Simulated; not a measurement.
## Te_F in LiF (Fm-3m), charge −1

One charge state (−1) of a substitutional impurity in LiF (Fm-3m), run in a cell of 54 host atoms with 1 F taken out and 1 Te put in.

Program: an electronic-structure code. Level of theory: plane-wave PAW DFT, PBEsol; relaxation and single points of a defect supercell at fixed charge in a uniform background. Results are calculated unless marked as measured.

**1. The structure**

The cell holds 54 atoms: 27 Li, 26 F and 1 Te. Its edges and angles: a = 8.499 Å, b = 8.499 Å, c = 8.499 Å, α = 60.0°, β = 60.0°, γ = 60.0°. It derives from LiF (space group Fm-3m). Nearest the centre at fractional (0.500, 0.500, 0.500): Te28 at 0.00 Å, Li29 at 2.00 Å, Li35 at 2.00 Å, Li51 at 2.00 Å, Li47 at 2.00 Å, Li45 at 2.00 Å, Li33 at 2.00 Å, F12 at 2.83 Å. The cell carries charge −1.

Known beforehand: the electronic dielectric constant, 2.09, and the static one, 9.46, from a response run on this crystal (DFPT, PBEsol) at that run's own cell.

The cell's shortest repeat is 8.5 Å.

**2. Relaxation, PBEsol**

Random displacements of about 0.05 Å break the site symmetry at the start, so that the relaxation can reach a distorted minimum if there is one. Forces are taken at one point at (¼, ¼, ¼). The cell holds 1 electron more than the neutral one, with a uniform background that keeps it neutral on the whole.

Contents of qm1.relax/input.yaml:

```yaml
crystal:
  lattice:
    - [0.0, 6.00988155, 6.00988155]
    - [6.00988155, 0.0, 6.00988155]
    - [6.00988155, 6.00988155, 0.0]
  atoms:
    - { symbol: Li, position: [0.0, 0.0, 0.0] }
    - { symbol: F, position: [0.16666667, 0.16666667, 0.16666667] }
    - { symbol: Li, position: [0.0, 0.0, 0.33333333] }
    - { symbol: F, position: [0.16666667, 0.16666667, 0.5] }
    - { symbol: Li, position: [0.0, 0.0, 0.66666667] }
    - { symbol: F, position: [0.16666667, 0.16666667, 0.83333333] }
    - { symbol: Li, position: [0.0, 0.33333333, 0.0] }
    - { symbol: F, position: [0.16666667, 0.5, 0.16666667] }
    - { symbol: Li, position: [0.0, 0.33333333, 0.33333333] }
    - { symbol: F, position: [0.16666667, 0.5, 0.5] }
    - { symbol: Li, position: [0.0, 0.33333333, 0.66666667] }
    - { symbol: F, position: [0.16666667, 0.5, 0.83333333] }
    - { symbol: Li, position: [0.0, 0.66666667, 0.0] }
    - { symbol: F, position: [0.16666667, 0.83333333, 0.16666667] }
    - { symbol: Li, position: [0.0, 0.66666667, 0.33333333] }
    - { symbol: F, position: [0.16666667, 0.83333333, 0.5] }
    - { symbol: Li, position: [0.0, 0.66666667, 0.66666667] }
    - { symbol: F, position: [0.16666667, 0.83333333, 0.83333333] }
    - { symbol: Li, position: [0.33333333, 0.0, 0.0] }
    - { symbol: F, position: [0.5, 0.16666667, 0.16666667] }
    - { symbol: Li, position: [0.33333333, 0.0, 0.33333333] }
    - { symbol: F, position: [0.5, 0.16666667, 0.5] }
    - { symbol: Li, position: [0.33333333, 0.0, 0.66666667] }
    - { symbol: F, position: [0.5, 0.16666667, 0.83333333] }
    - { symbol: Li, position: [0.33333333, 0.33333333, 0.0] }
    - { symbol: F, position: [0.5, 0.5, 0.16666667] }
    - { symbol: Li, position: [0.33333333, 0.33333333, 0.33333333] }
    - { symbol: Te, position: [0.5, 0.5, 0.5] }
    - { symbol: Li, position: [0.33333333, 0.33333333, 0.66666667] }
    - { symbol: F, position: [0.5, 0.5, 0.83333333] }
    - { symbol: Li, position: [0.33333333, 0.66666667, 0.0] }
    - { symbol: F, position: [0.5, 0.83333333, 0.16666667] }
    - { symbol: Li, position: [0.33333333, 0.66666667, 0.33333333] }
    - { symbol: F, position: [0.5, 0.83333333, 0.5] }
    - { symbol: Li, position: [0.33333333, 0.66666667, 0.66666667] }
    - { symbol: F, position: [0.5, 0.83333333, 0.83333333] }
    - { symbol: Li, position: [0.66666667, 0.0, 0.0] }
    - { symbol: F, position: [0.83333333, 0.16666667, 0.16666667] }
    - { symbol: Li, position: [0.66666667, 0.0, 0.33333333] }
    - { symbol: F, position: [0.83333333, 0.16666667, 0.5] }
    - { symbol: Li, position: [0.66666667, 0.0, 0.66666667] }
    - { symbol: F, position: [0.83333333, 0.16666667, 0.83333333] }
    - { symbol: Li, position: [0.66666667, 0.33333333, 0.0] }
    - { symbol: F, position: [0.83333333, 0.5, 0.16666667] }
    - { symbol: Li, position: [0.66666667, 0.33333333, 0.33333333] }
    - { symbol: F, position: [0.83333333, 0.5, 0.5] }
    - { symbol: Li, position: [0.66666667, 0.33333333, 0.66666667] }
    - { symbol: F, position: [0.83333333, 0.5, 0.83333333] }
    - { symbol: Li, position: [0.66666667, 0.66666667, 0.0] }
    - { symbol: F, position: [0.83333333, 0.83333333, 0.16666667] }
    - { symbol: Li, position: [0.66666667, 0.66666667, 0.33333333] }
    - { symbol: F, position: [0.83333333, 0.83333333, 0.5] }
    - { symbol: Li, position: [0.66666667, 0.66666667, 0.66666667] }
    - { symbol: F, position: [0.83333333, 0.83333333, 0.83333333] }
  host:
    repeats: [3, 3, 3]
    atoms:
      - { symbol: Li, position: [0.0, 0.0, 0.0] }
      - { symbol: F, position: [0.5, 0.5, 0.5] }
total_charge: -1
basis:
  ecutwfc: 420
  xc_grid: 2
hamiltonian:
  xc: pbesol
  pseudopotentials: { kind: paw, paw: { folder: soft_1 }, xc_functional: pbe }
kpoints:
  mp_grid: { grid: [1, 1, 1], shift: [0.25, 0.25, 0.25] }
scf:
  occupations: { method: fixed }
  max_iter: 100
output:
  forces: true
  charged_corrections:
    epsilon: 2.09
    static_epsilon: 9.46
    defect_position: [0.5, 0.5, 0.5]
relax:
  f_tol: 0.02
  max_steps: 80
  random_displacement: { amplitude: 0.05, seed: 4285 }
checkpoint:
  write: "../qm1.relax.run"
  compress: false
  write_wavefunctions: true
  write_every: 100000
```

Started as:

```console
$ dft run input.yaml --threads 4 --pin off --max-ram 7536MiB --backend cpu --events-out ev --progress --plain --runs-dir out
```

Numbers of over 12 decimals in the logs are rounded to 6 here.

Output:

```text
[... repeated set-up lines and file paths are left out, and long positions are rounded to six places ...]
Engine: dft, aarch64-unknown-linux-gnu
Pseudopotentials: kind: paw
Pseudopotential: Li, paw, valence charge 3, recommended cutoff 420 eV (normal), soft_1/Li.paw
Pseudopotential: F, paw, valence charge 7, recommended cutoff 420 eV (normal), soft_1/F.paw
Pseudopotential: Te, paw, valence charge 16, recommended cutoff 420 eV (normal), soft_1/Te.paw
Functional definition: PBEsol
  exchange = pbesol_x
  correlation = pbesol_c
Crystal: 54 atoms, lattice volume = 434.138 Å³
Basis set: ecut = 420 eV, 8441 PW (Γ), exchange–correlation on 120×120×120 points (8 copies of the dense FFT grid, shifted against one another)
Bands: 194, of which v1, the nominal top of the filled ones, is band 140 counted from 1 (139 counted from 0)
Symmetry: 1 space group operations
k-points: 1
Non-local potential: Li, projectors of the file, l = 0: 3, l = 1: 2, l = 2: 1
Non-local potential: F, projectors of the file, l = 0: 2, l = 1: 2, l = 2: 1
Non-local potential: Te, projectors of the file, l = 0: 2, l = 1: 2, l = 2: 2, l = 3: 1
PAW form: soft (Blöchl's): semilocal exchange-correlation on the pseudo side does not see the compensation charge
PAW frozen core: F, regenerated for the run's functional, and the local potential with it (the file was generated under x = pbe(κ = 0.804, μ = 0.219515), c = pbe(β = 0.066725))
PAW frozen core: Te, regenerated for the run's functional, and the local potential with it (the file was generated under x = pbe(κ = 0.804, μ = 0.219515), c = pbe(β = 0.066725))
PAW one-centre angular grid: Li, 110 points (default); XC on 64 Gauss nodes
PAW one-centre angular grid: F, 110 points (default); XC on 64 Gauss nodes
PAW one-centre angular grid: Te, 590 points (default); XC on 64 Gauss nodes
Initial density: superposition of atomic densities (chi_scale 0.1, normalization cell, long waves 4 % of neutral atoms scaled as one to the charged cell's electrons (reshape's long-wave potential 1.04 eV rms, cloud 1.95 Å wide))
Initial wavefunctions: pseudopotential atomic-orbital guess
Functional: x = pbesol(κ = 0.804, μ = 0.123457), c = pbesol(β = 0.046)
SCF iter   1: F=—  HF=-33286.230121 eV  |F-HF|=—  |Δ(HF+E_count)|=         —  Δρ=1.06e-1  dr2=8.50e1  ethr=3.10e-3  ⟨swp⟩=7.0  Hψ=674  notcnv=0  defer=51
preconditioner: auto → Resta (q_TF=auto, 2.536 Å⁻¹)  ε∞=3.0  [insulator: Δε(μ)=4.607 eV  Ē_g=18.452 eV  n_scr=112 (ndim 8)  ℏωp=26.2 eV  f_vac=0.000  ε∞_Penn≈3.0]
SCF iter   2: F=—  HF=-33263.321599 eV  |F-HF|=—  |Δ(HF+E_count)|=    2.29e1  Δρ=4.73e-2  dr2=1.72e1  ethr=3.10e-3  ⟨swp⟩=4.0  Hψ=330  notcnv=0  defer=50
SCF iter   3: F=—  HF=-33258.051779 eV  |F-HF|=—  |Δ(HF+E_count)|=    5.27e0  Δρ=2.11e-2  dr2=3.33e0  ethr=3.10e-3  ⟨swp⟩=3.0  Hψ=299  notcnv=0  defer=50
SCF iter   4: F=—  HF=-33256.796613 eV  |F-HF|=—  |Δ(HF+E_count)|=    1.26e0  Δρ=5.51e-3  dr2=1.54e-1  ethr=1.19e-3  ⟨swp⟩=4.0  Hψ=333  notcnv=0  defer=52
SCF iter   5: F=—  HF=-33256.786637 eV  |F-HF|=—  |Δ(HF+E_count)|=   9.98e-3  Δρ=2.42e-3  dr2=1.95e-2  ethr=5.51e-5  ⟨swp⟩=3.0  Hψ=288  notcnv=0  defer=52
SCF iter   6: F=—  HF=-33256.786537 eV  |F-HF|=—  |Δ(HF+E_count)|=   9.93e-5  Δρ=1.62e-3  dr2=6.76e-3  ethr=6.95e-6  ⟨swp⟩=2.0  Hψ=312  notcnv=0  defer=52
SCF iter   7: F=—  HF=-33256.784937 eV  |F-HF|=—  |Δ(HF+E_count)|=   1.60e-3  Δρ=2.11e-4  dr2=1.87e-4  ethr=2.41e-6  ⟨swp⟩=2.0  Hψ=263  notcnv=0  defer=52
SCF iter   8: F=—  HF=-33256.785004 eV  |F-HF|=—  |Δ(HF+E_count)|=   6.70e-5  Δρ=6.49e-5  dr2=1.28e-5  ethr=6.69e-8  ⟨swp⟩=2.0  Hψ=230  notcnv=0  defer=52
SCF iter   9: F=-33256.785000 eV  HF=-33256.785003 eV  |F-HF|=2.72e-6  |Δ(HF+E_count)|=   7.56e-7  Δρ=3.80e-5  dr2=3.58e-6  ethr=3.57e-9  ⟨swp⟩=4.0  Hψ=521  notcnv=0
SCF 1 converged in 9 iterations: F = -33256.785000 eV  dr2 = 3.58e-6
  greatest PAW one-centre occupation: 1.001 electrons in one spin orbital (limit 2), on the Li atom at site 32 (counted from 0), in its partial waves of l = 0
relax step   1: F+E_penalty+E_count = -33256.78500024 eV  Δ(F+E_penalty+E_count) = +0.000e0 eV  max|allowed force component| = 6.183e0 eV/Å  Δτ_max = 0.0000 Å  (9 SCF iters, dr2 threshold 1.00e-5 eV, accepted)
[... the SCF cycles and remarks between the steps are left out from here to the last step ...]
relax step   2: F+E_penalty+E_count = -33261.28105714 eV  Δ(F+E_penalty+E_count) = -4.496e0 eV  max|allowed force component| = 2.679e0 eV/Å  Δτ_max = 0.1755 Å  (6 SCF iters, dr2 threshold 1.00e-4 eV, accepted)
relax step   3: F+E_penalty+E_count = -33262.84770883 eV  Δ(F+E_penalty+E_count) = -1.567e0 eV  max|allowed force component| = 1.987e-1 eV/Å  Δτ_max = 0.2000 Å  (6 SCF iters, dr2 threshold 1.00e-4 eV, accepted)
relax step   4: F+E_penalty+E_count = -33262.90892441 eV  Δ(F+E_penalty+E_count) = -6.122e-2 eV  max|allowed force component| = 1.132e-1 eV/Å  Δτ_max = 0.2000 Å  (7 SCF iters, dr2 threshold 2.47e-6 eV, accepted)
relax step   5: F+E_penalty+E_count = -33262.95567111 eV  Δ(F+E_penalty+E_count) = -4.675e-2 eV  max|allowed force component| = 5.832e-2 eV/Å  Δτ_max = 0.2000 Å  (8 SCF iters, dr2 threshold 8.00e-7 eV, accepted)
relax step   6: F+E_penalty+E_count = -33262.98810470 eV  Δ(F+E_penalty+E_count) = -3.243e-2 eV  max|allowed force component| = 5.736e-2 eV/Å  Δτ_max = 0.2000 Å  (8 SCF iters, dr2 threshold 9.03e-7 eV, accepted)
relax step   7: F+E_penalty+E_count = -33262.98928571 eV  Δ(F+E_penalty+E_count) = -1.181e-3 eV  max|allowed force component| = 6.561e-2 eV/Å  Δτ_max = 0.0626 Å  (6 SCF iters, dr2 threshold 8.74e-7 eV, accepted)
relax step   8: F+E_penalty+E_count = -33263.00156433 eV  Δ(F+E_penalty+E_count) = -1.228e-2 eV  max|allowed force component| = 1.673e-2 eV/Å  Δτ_max = 0.1404 Å  (6 SCF iters, dr2 threshold 4.16e-6 eV, accepted)
relax step   9: F+E_penalty+E_count = -33263.00156479 eV  Δ(F+E_penalty+E_count) = -4.554e-7 eV  max|allowed force component| = 1.699e-2 eV/Å  Δτ_max = 0.0000 Å  (3 SCF iters, accepted)
relax step  10: F+E_penalty+E_count = -33263.00137738 eV  Δ(F+E_penalty+E_count) = +1.874e-4 eV  max|allowed force component| = 3.970e-2 eV/Å  Δτ_max = 0.0795 Å  (8 SCF iters, rejected (line search))
relax step  11: F+E_penalty+E_count = -33263.00267073 eV  Δ(F+E_penalty+E_count) = -1.106e-3 eV  max|allowed force component| = 2.055e-2 eV/Å  Δτ_max = 0.0392 Å  (7 SCF iters, accepted)
relax step  12: F+E_penalty+E_count = -33263.00233397 eV  Δ(F+E_penalty+E_count) = +3.368e-4 eV  max|allowed force component| = 5.246e-2 eV/Å  Δτ_max = 0.0317 Å  (6 SCF iters, dr2 threshold 4.22e-7 eV, rejected (line search))
SCF iter   1: F=—  HF=-33263.002768 eV  |F-HF|=—  |Δ(HF+E_count)|=         —  Δρ=1.28e-3  dr2=5.18e-3  ethr=2.79e-5  ⟨swp⟩=5.0  Hψ=364  notcnv=0  defer=52
SCF iter   2: F=—  HF=-33263.002358 eV  |F-HF|=—  |Δ(HF+E_count)|=   4.11e-4  Δρ=5.83e-4  dr2=7.14e-4  ethr=1.85e-6  ⟨swp⟩=2.0  Hψ=315  notcnv=0  defer=52
SCF iter   3: F=—  HF=-33263.002584 eV  |F-HF|=—  |Δ(HF+E_count)|=   2.26e-4  Δρ=1.64e-4  dr2=6.21e-5  ethr=2.55e-7  ⟨swp⟩=2.0  Hψ=264  notcnv=0  defer=49
SCF iter   4: F=—  HF=-33263.003158 eV  |F-HF|=—  |Δ(HF+E_count)|=   5.74e-4  Δρ=9.68e-5  dr2=2.17e-5  ethr=2.22e-8  ⟨swp⟩=2.0  Hψ=267  notcnv=0  defer=46
SCF iter   5: F=—  HF=-33263.003152 eV  |F-HF|=—  |Δ(HF+E_count)|=   5.81e-6  Δρ=1.13e-5  dr2=3.79e-7  ethr=7.74e-9  ⟨swp⟩=2.0  Hψ=250  notcnv=0  defer=46
SCF iter   6: F=-33263.003153 eV  HF=-33263.003153 eV  |F-HF|=6.18e-10  |Δ(HF+E_count)|=   3.14e-7  Δρ=2.63e-6  dr2=1.92e-8  ethr=3.57e-11  ⟨swp⟩=4.0  Hψ=591  notcnv=0
SCF 13 converged in 6 iterations: F = -33263.003153 eV  dr2 = 1.92e-8
relax step  13: F+E_penalty+E_count = -33263.00315254 eV  Δ(F+E_penalty+E_count) = -4.818e-4 eV  max|allowed force component| = 4.520e-3 eV/Å  Δτ_max = 0.0158 Å  (6 SCF iters, accepted)
NSCF: frozen V_eff on 1 k-points
the band table was solved once a step of the walk had ended and its energy, with any forces and stress, was formed, with the checks that follow a solve (942 applications of the Hamiltonian). They found nothing against the state; [...]
SCF converged after 6 iterations
Free energy (F): -33263.003153 eV
Harris-Foulkes:  -33263.003153 eV  (|F-HF|=6.18e-10)
Internal energy: -33263.003153 eV  (E = F + TS)
E sigma→0 (E₀):  -33263.003153 eV
Fermi energy:    6.301401 eV
--- Per-component energies (eV) ---
  E_band       = -3191.671587
  E_kinetic    = 5845.118383
  E_local      = -18140.367716  (includes V_loc(G=0)·N_el)
  E_nonlocal   = 1836.538229
  E_hartree    = 6521.961741
  E_xc         = -2380.325267
  E_vxc        = -3020.919714  (∫ρ·V_xc dr)
  E_paw        = -10372.622690  (= ΣΔE_a)
  E_vpaw       = -2755.994624  (= ΣTr[D̂ρ^β])
  E_aug_tail   = 0.025386  (compensation charges beyond the density's cutoff)
  E_ewald      = -16574.809538
  E_core_change = 1.478320  (= ΣΔE_core)
  E_smearing   = -0.000000  (= −TS)
  E_closure    = -0.000000  (closes the sum)
  E_deformation_potential = -16.627675  (in the stress; not in F)
  Σ components = -33263.003153   (vs F -33263.003153, Δ=0.00e0)
--- Forces (eV/Å), atoms counted from 1 ---
  atom   1  Li    -0.00025252    -0.00044700    -0.00023046
  atom   2  F     -0.00024448     0.00002199    -0.00035875
  [... 7 atoms left out ...]
  atom  10  F      0.00053937     0.00060754     0.00121170
  [... 13 atoms left out ...]
  atom  24  F      0.00015312    -0.00075344    -0.00121059
  [... 3 atoms left out ...]
  atom  28  Te     0.00064882     0.00451992     0.00069000
  atom  29  Li     0.00092371     0.00054005     0.00032271
  [... 2 atoms left out ...]
  atom  32  F      0.00068769    -0.00056410     0.00048478
  atom  33  Li    -0.00023728     0.00101470     0.00014940
  [... 1 atom left out ...]
  atom  35  Li     0.00012491     0.00028501    -0.00199075
  [... 9 atoms left out ...]
  atom  45  Li     0.00036588     0.00190703    -0.00319511
  [... 1 atom left out ...]
  atom  47  Li     0.00103655     0.00113594     0.00018196
  [... 3 atoms left out ...]
  atom  51  Li     0.00239569    -0.00040508    -0.00010095
  [... 3 atoms left out ...]
  max |Σ_I F_I| component: 4.24e-5 eV/Å
--- Charged-cell corrections in eV (Makov–Payne, q = -1.000 e, ε = 9.460) ---
  F (periodic)     = -33263.003153  (uncorrected; the corrections below are reported, never added to it)
  E_corr1          = +0.290309  (monopole, q²α_M/2εL)
  F Makov-Payne    = -33262.712843  (F + E_corr1; no measured alignment; for a localised charge, not one spread in a band: unchecked)
  no potential alignment in this run, which stands beside a crystal: run the host's input off dft write-host-input, and read the two finished runs by dft place-levels (neither reads a slab, a wire or a sheet, whose cell leaves a vacuum)
--- Band table (eV) ---
  k-point 0: bands = ["-38.7791", "-38.6466", "-38.6393", "-38.6301", [... 186 left out ...] "19.0417", "19.2049", "19.3371", "19.4646"]
--- Relaxed structure (13 steps of the walk, 11 accepted, 0 SCFs on fresh bases) ---
  F+E_penalty+E_count = -33263.00315254 eV   max|allowed force component| = 4.520e-3 eV/Å
  atoms:
    - { symbol: Li, position: [0.004601, 0.004800, -0.007008] }
    - { symbol: F, position: [0.167554, 0.167814, 0.164412] }
    [... 7 atoms left out ...]
    - { symbol: F, position: [0.123633, 0.515188, 0.500620] }
    [... 13 atoms left out ...]
    - { symbol: F, position: [0.499034, 0.158108, 0.846879] }
    [... 3 atoms left out ...]
    - { symbol: Te, position: [0.496917, 0.500664, 0.460036] }
    - { symbol: Li, position: [0.310497, 0.310618, 0.728816] }
    [... 2 atoms left out ...]
    - { symbol: F, position: [0.513252, 0.865574, 0.140845] }
    - { symbol: Li, position: [0.235016, 0.702607, 0.357991] }
    [... 1 atom left out ...]
    - { symbol: Li, position: [0.328178, 0.679438, 0.680027] }
    [... 9 atoms left out ...]
    - { symbol: Li, position: [0.700697, 0.240149, 0.355535] }
    [... 1 atom left out ...]
    - { symbol: Li, position: [0.678612, 0.328216, 0.678497] }
    [... 3 atoms left out ...]
    - { symbol: Li, position: [0.692983, 0.691935, 0.305353] }
    [... 3 atoms left out ...]
```

Elapsed: 47 s, on 4 threads of Arm Neoverse V1, shared host; peak memory 0.84 GiB.

The steps of the relaxation:

```tsv
step	energy less that of the first step (eV)	largest force component (eV/Å)
1	0.0000	6.1832
2	-4.4961	2.6786
3	-6.0627	0.1987
4	-6.1239	0.1132
5	-6.1707	0.0583
6	-6.2031	0.0574
7	-6.2043	0.0656
8	-6.2166	0.0167
9	-6.2166	0.0170
10	-6.2164	0.0397
11	-6.2177	0.0205
12	-6.2173	0.0525
13	-6.2182	0.0045
```

Relaxation steps 10, 12 were tried and not accepted.

The atoms that moved most (Å, from the sites as typed, ahead of the random displacement, the mean shift of all atoms taken out):

```tsv
atom	dx	dy	dz	length
Li33	0.364	-0.439	-0.376	0.683
Li45	-0.427	0.341	-0.357	0.653
Li29	0.237	0.240	-0.275	0.435
F26	-0.276	-0.265	-0.043	0.384
Li49	0.170	0.168	-0.264	0.356
Te28	-0.236	-0.255	-0.016	0.348
F10	0.095	-0.251	-0.169	0.317
Li51	-0.016	-0.007	0.309	0.309
```

The largest force component ends at 0.0045 eV/Å, within the tolerance of 0.02 eV/Å. The energy fell by 6.22 eV, counted from the randomly displaced start.

Neighbours of Te28 at the end:

```tsv
atom	distance (Å)
Li33	2.297
Li45	2.299
Li51	2.351
Li29	2.364
Li35	2.417
Li47	2.421
Li49	2.851
F26	2.868
```

(Continued in part 2 of 2.)

[Logs are printed without paths, hosts, clocks, repeated set-up lines and the standing remarks that a program may print on its own settings, such as how far it seeks lower states.]

[Hosts, paths, dates, database ids (printed as entryN), source tags and the programs' standing remarks are cut or masked in the printed files.]

[A defect's name tells the site on which it was built; relaxed atoms can leave that site.]

[For some hosts the program warned that the k-mesh of the response run may be too coarse for force constants and the static dielectric constant; such warnings are not shown here.]
